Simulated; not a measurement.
# The self-interstitial Ga_i (6-fold void) in AlGaN2 (P3m1) at charge +3, part 2 of 2

Aim: the structure, spin and electronic states of Ga_i (6-fold void) in AlGaN2 (P3m1) with charge +3. The model is a cell of 72 host atoms with 1 Ga put in.

Plane-wave PAW DFT, PBEsol; relaxation and single points of a defect supercell at fixed charge in a uniform background.

So far: The starting structure; Geometry, PBEsol.

## (3) Single point on the relaxed structure

Level of this step: plane-wave PAW DFT, PBEsol; single point of a charged defect supercell on the structure relaxed with PBEsol.

Defect states can disperse in a cell of this size, so the energy is taken again at a 2×2×2 shifted mesh, on the relaxed structure. This run also reports how far each state near the gap is spread.

The sampling is now a 2×2×2 shifted mesh.

Contents of qp3.point/input.yaml:

```yaml
crystal:
  checkpoint: "../qp3.relax.run"
  host: checkpoint
total_charge: 3
basis:
  ecutwfc: 420
  xc_grid: 2
hamiltonian:
  xc: pbesol
kpoints:
  mp_grid: { grid: [2, 2, 2], shift: [0.5, 0.5, 0.5] }
scf:
  occupations: { method: fermi_dirac, width: 0.01 }
  max_iter: 60
output:
  forces: true
  eigenvalues: true
  charged_corrections:
    epsilon: [5.11, 5.11, 5.28]
    static_epsilon: [9.11, 9.11, 10.27]
    defect_position: [0.209209, 0.271271, 0.152244]
  eigenstates: { localisation: true }
  populations: true
  band_densities: [{ bands: [v1, v1] }, { bands: [c1, c1] }]
  write_density: true
  write_potential: true
  volumetric_format: npy
checkpoint:
  read: "../qp3.relax.run"
  write: "../qp3.point.run"
  compress: false
  write_wavefunctions: false
  write_every: 100000
```

Launch:

```console
dft run input.yaml --threads 4 --pin off --max-ram 7536MiB --backend cpu --events-out ev --progress --plain --runs-dir out
```

Numbers of over 12 decimals in the logs are rounded to 6 here.

Log:

```text
[...]
crystal.checkpoint: the structure is that of <dir>, a `relax` run, at its step 9: its result, under pbesol at a charge of 3 e; 73 atoms read, 0 with a starting moment; crystal.structure_sha256 for this input is
[...]
Crystal: 73 atoms, lattice volume = 786.622 Å³
Basis set: ecut = 420 eV, 15335 PW (Γ), exchange–correlation on 128×128×144 points (8 copies of the dense FFT grid, shifted against one another)
Bands: 312, of which v1, the nominal top of the filled ones, is band 239 counted from 1 (238 counted from 0)
Symmetry: 1 space group operations
[...]
k-points: 4 of 8 (time reversal used)
[...]
Stability of the state it starts from, as read at its close in the unpolarized treatment: not read negative (Ritz values of 1 − χ₀K, real part plus size of imaginary part, from 1.2 to 1.3, by its mixing steps under no symmetry)
[...]
iter 1 solved again at ethr=6.38e-6 eV; its pass at ethr=3.10e-3 eV (dr2=3.05e-2 eV) is discarded
[...]
SCF iter   7: F=-94286.351221 eV  HF=-94286.351221 eV  |F-HF|=2.91e-9  |Δ(HF+E_count)|=   3.79e-8  Δρ=1.07e-6  dr2=1.05e-8  ethr=2.09e-11  ⟨swp⟩=12.0  Hψ=7387  notcnv=0
SCF 1 converged in 7 iterations: F = -94286.351221 eV  dr2 = 1.05e-8
[...]
SCF converged after 7 iterations
Free energy (F): -94286.351221 eV
[...]
Internal energy: -94286.351221 eV  (E = F + TS)
E sigma→0 (E₀):  -94286.351221 eV
Fermi energy:    10.005548 eV
[...]
--- Forces (eV/Å), atoms counted from 1 ---
  atom   1  Al     0.03144877    -0.01998755     0.00283379
  atom   2  Ga    -0.01575427     0.01104313     0.02029180
  atom   3  N     -0.07685452     0.04176097    -0.01028723
  atom   4  N      0.02347727     0.02307128     0.02225464
  [... 5 atoms left out ...]
  atom  10  Ga     0.00693825    -0.02533489     0.01160741
  atom  11  N     -0.03586052    -0.02013659    -0.02496529
  atom  12  N      0.03366542    -0.02086463    -0.01542063
  [... 23 atoms left out ...]
  atom  36  N     -0.01629017    -0.03376170     0.02406232
  atom  37  Al     0.01375557    -0.01580667     0.01975737
  [... 13 atoms left out ...]
  atom  51  N     -0.00661570     0.03607410    -0.02452531
  [... 21 atoms left out ...]
  atom  73  Ga    -0.00841004     0.01181129    -0.01034105
  max |Σ_I F_I| component: 1.01e-4 eV/Å
[...]
F Makov-Payne    = n/a  (the rows are of the electrons' constant alone; dft place-levels tells what screens the charge)
[...]
--- Band table (eV) ---
[...]
[... further k-points left out ...]
--- Löwdin populations: 73 sites ---
  site symbol       q [e]
     0     Al      1.8775
     1     Ga     12.2297
     2      N      5.8348
     3      N      5.7350
  [... 5 atoms left out ...]
     9     Ga     12.2298
    10      N      5.8346
    11      N      5.7360
  [... 23 atoms left out ...]
    35      N      5.7350
    36     Al      1.8615
  [... 13 atoms left out ...]
    50      N      5.8347
  [... 21 atoms left out ...]
    72     Ga     12.2633
  spilling = 0.003826 (of n_electrons = 478.000000)
--- Band densities, each state counted as filled ---
  window                                       electrons  max residual (eV)  cut levels
  bands: [v1, v1]                               2.000000             3.5e-9           0
  bands: [c1, c1]                               2.000000             7.8e-5           0
```

Elapsed: 92 s, on 4 threads of Arm Neoverse V1, shared host; peak memory 4.4 GiB.

The column dr2 measures how far the density is from self-consistency, as an energy; F and HF (Harris–Foulkes) agree once it is small.

Under PBEsol at a 2×2×2 shifted mesh the largest force component on this structure is 0.08 eV/Å.

From eigenstates.tsv, first k-point; energies on the run's zero. The participation number counts the atoms that a state is spread over, of 73; bands count from 0.

```
spin  band  energy (eV)  occupation  participation  largest share on  share
both   233        8.086        2.00           31.4               N68   0.08
both   234        8.150        2.00           37.9               N48   0.06
both   235        8.207        2.00           35.2                N8   0.06
both   236        8.257        2.00           35.2               N32   0.07
both   237        8.378        2.00           34.9               N24   0.07
both   238        8.506        2.00           23.5               N72   0.09
both   239       11.490        0.00            8.2              Ga73   0.30
both   240       12.779        0.00           48.2               Ga2   0.05
both   241       13.015        0.00           54.3              Ga50   0.04
both   242       13.138        0.00           50.9               Ga2   0.04
both   243       13.369        0.00           46.6              Ga50   0.06
```

Under PBEsol at the first k-point of a 2×2×2 shifted mesh, the highest filled state is spread over 24 of 73 atoms, and the lowest empty one, 2.98 eV above it, is spread over 8 of 73 atoms.

Löwdin populations of the atoms near the centre, and their excess over far atoms of the same element, which can also hold differences between inequivalent host sites (the log counts sites from 0):

```
atom  distance from the centre (Å)  electrons  excess
Ga73                          0.79     12.263   0.028
 N11                          1.79      5.835   0.002
  N3                          1.80      5.835   0.002
 N36                          1.90      5.735  -0.098
Al37                          2.07      1.862  -0.015
Ga10                          2.12     12.230  -0.006
 Ga2                          2.13     12.230  -0.006
 N51                          2.71      5.835   0.002
```

Smooth density of the highest filled band in the bc plane at fractional x = 0.209, through the centre, with atoms of Ga and N within 0.45 Å of it.

Ten steps, logarithmic in the rise over the least value, from '0' (0.00 × 1e-2 Å⁻³) to '9' (3.40 × 1e-2 Å⁻³), each cell a mean:
```
00000000000110111101111111
10000122100001232100001232
31001244320002444321013454
43102456532003566542014676
53332566642323677644535676
45884455546873456558974565
35774233336873233347863333
11111111012111111011011111
01100000023210000134210000
35544200246633101368654201
47876411257875311478885311
35555321235575311345665311
12122210111233210111233100
00000000000011000000000000
00000000000000000000000000
00000011100000011100000111
11210122200120112211101121
01320012101231011113521111
00000001000000000013420000
00000000000000000000000000
01110000012100000012210000
13422100134321000245432000
14543200134542100246653100
12222100012342100124542100
```
Columns run along b (9.4 Å), rows up along c (10.2 Å). Atoms in or near the plane, at fractional coordinates: Ga at (0.10, 0.27), N at (0.12, 0.06), Ga at (0.11, 0.74), N at (0.11, 0.55), Ga at (0.47, 0.27), N at (0.44, 0.06), Ga at (0.45, 0.74), N at (0.45, 0.55), Ga at (0.78, 0.25), N at (0.78, 0.06), Ga at (0.78, 0.75), N at (0.78, 0.56).

Smooth density of the lowest empty band in the bc plane at fractional x = 0.209, through the centre, with atoms of Ga and N within 0.45 Å of it.

Ten even steps from '_' (0.00 Å⁻³) to '@' (0.19 Å⁻³), each cell a mean:
```
____________________________________________________
____________________________________________________
____________________________________________________
____________________________________________________
____________________________________________________
____________________________________________________
____________________________________________________
____________________________________________________
____________________________________________________
____________________________________________________
____________________________________________________
____________________________________________________
____________________________________________________
____________________________________________________
____________________________________________________
____________________________________________________
____________________________________________________
__________........__________________________________
________..--++++==::________________________________
________..--**##++::________________________________
____....__..--==::____..____________________________
____==@@--____..____**@@::__________________________
____..++--________..++==____________________________
__....__________________..__________________________
```
Columns run along b (9.4 Å), rows up along c (10.2 Å). Atoms in or near the plane, at fractional coordinates: Ga at (0.10, 0.27), N at (0.12, 0.06), Ga at (0.11, 0.74), N at (0.11, 0.55), Ga at (0.47, 0.27), N at (0.44, 0.06), Ga at (0.45, 0.74), N at (0.45, 0.55), Ga at (0.78, 0.25), N at (0.78, 0.06), Ga at (0.78, 0.75), N at (0.78, 0.56).

Valence density in the bc plane at fractional x = 0.209, through the centre, with atoms of Ga and N within 0.45 Å of it. It is the smooth field of the valence electrons, not physical close to the nuclei.

Values in e/Å³, 13 rows by 16 columns, each cell a mean:
```
 0  0  0  0  0  0  0  0  0  0  0  0  0  0  0  0
 0  0  0  0  0  0  0  0  0  0  0  0  0  0  0  0
 1  5  3  0  0  0  3  5  1  0  0  1  9  1  0  0
 1 14  7  0  0  0  6 15  1  0  0  2 16  2  0  0
 0  1  1  0  0  0  1  1  0  0  0  1  1  1  0  0
 1  3  2  0  0  0  2  3  1  0  0  2  3  2  0  0
 0  1  1  0  0  0  1  1  0  0  0  1  1  1  0  0
 0  0  0  0  0  0  0  0  0  0  0  0  0  0  0  0
 1  3  1  0  0  0  1  3  1  0  0  0  1  0  0  0
 2 15  3  0  0  0  3 15  2  0  0  3 22  3  0  0
 0  1  0  0  0  0  0  1  0  0  0  1  3  1  0  0
 0  2  2  1  1  1  2  2  0  0  0  1  2  1  0  0
 1  2  2  1  0  1  2  2  1  0  0  1  3  1  0  0
```
Columns run along b (9.4 Å), rows up along c (10.2 Å). Atoms in or near the plane, at fractional coordinates: Ga at (0.10, 0.27), N at (0.12, 0.06), Ga at (0.11, 0.74), N at (0.11, 0.55), Ga at (0.47, 0.27), N at (0.44, 0.06), Ga at (0.45, 0.74), N at (0.45, 0.55), Ga at (0.78, 0.25), N at (0.78, 0.06), Ga at (0.78, 0.75), N at (0.78, 0.56).

From the caveats of place-levels on the PBEsol run of this state at a 2×2×2 shifted mesh, each cut to its opening words:

- charge +3: it parts from the run at its places by a charge that spreads by about 2.1 Å along one vector (1.4 Å or more is wide), by its potential at epsilon [5.11, 5.11, [...]
- charge +3: its alignment with the host at atomic sites is doubtful: the mean over the far sites moves by -0.0575 eV from their farther parts to their nearer, more than [...]
- charge +3: its displacements don't fall off away from the defect: farther atoms stand 0.039 Å off the host's places

## (4) Outcome

| Item | Value |
| --- | --- |
| charge | +3 |
| total moment | none, the run has no spin polarisation |
| energy gained in the first finished relaxation of this state as set up | 12.48 eV, from the start as set up |
| largest displacement from the places given at the start | 0.79 Å |
| neighbours of Ga73 | N 1.95, N 1.95, N 1.95, Ga 2.38, Ga 2.39, Ga 2.39 Å |
| highest filled state at the first k-point | spread over 24 of 73 atoms |
| lowest empty state at the first k-point | 2.98 eV above it, spread over 8 of 73 atoms |

In words: At charge +3 the cell relaxes by 12.48 eV from its start (a figure that depends in part on that start) in its first finished relaxation; after the last one (PBEsol) atoms stand up to 0.79 Å from the places given at the start; at the first k-point the highest filled state is spread over 24 of 73 atoms and the lowest empty one lies 2.98 eV above it. place-levels (PBEsol) holds charge +3 at 0 μB, and puts (+3/+2) at 1.15 eV above the valence top, with a gap of 2.82 eV. The energy fell by 12.481 eV from the randomly displaced start; against the sites as typed, Ga73 ends farthest off, by 0.79 Å, once the mean shift is taken out. Ga73 ends 0.79 Å from where it was put, so the defect's name tells the start alone. Against a neutral run at the same places, place-levels reads the difference in charge as wide (2.07 Å where it is widest against the cell, wide from 1.42 Å); the carrier so read can be that of either run. Limits: PBEsol makes the gap too small and tends to spread out bound carriers.

[Logs are printed without paths, hosts, clocks, repeated set-up lines and the standing remarks that a program may print on its own settings, such as how far it seeks lower states.]

[Hosts, paths, dates, database ids (printed as entryN), source tags and the programs' standing remarks are cut or masked in the printed files.]

[A defect's name tells the site on which it was built; relaxed atoms can leave that site.]

[For some hosts the program warned that the k-mesh of the response run may be too coarse for force constants and the static dielectric constant; such warnings are not shown here.]
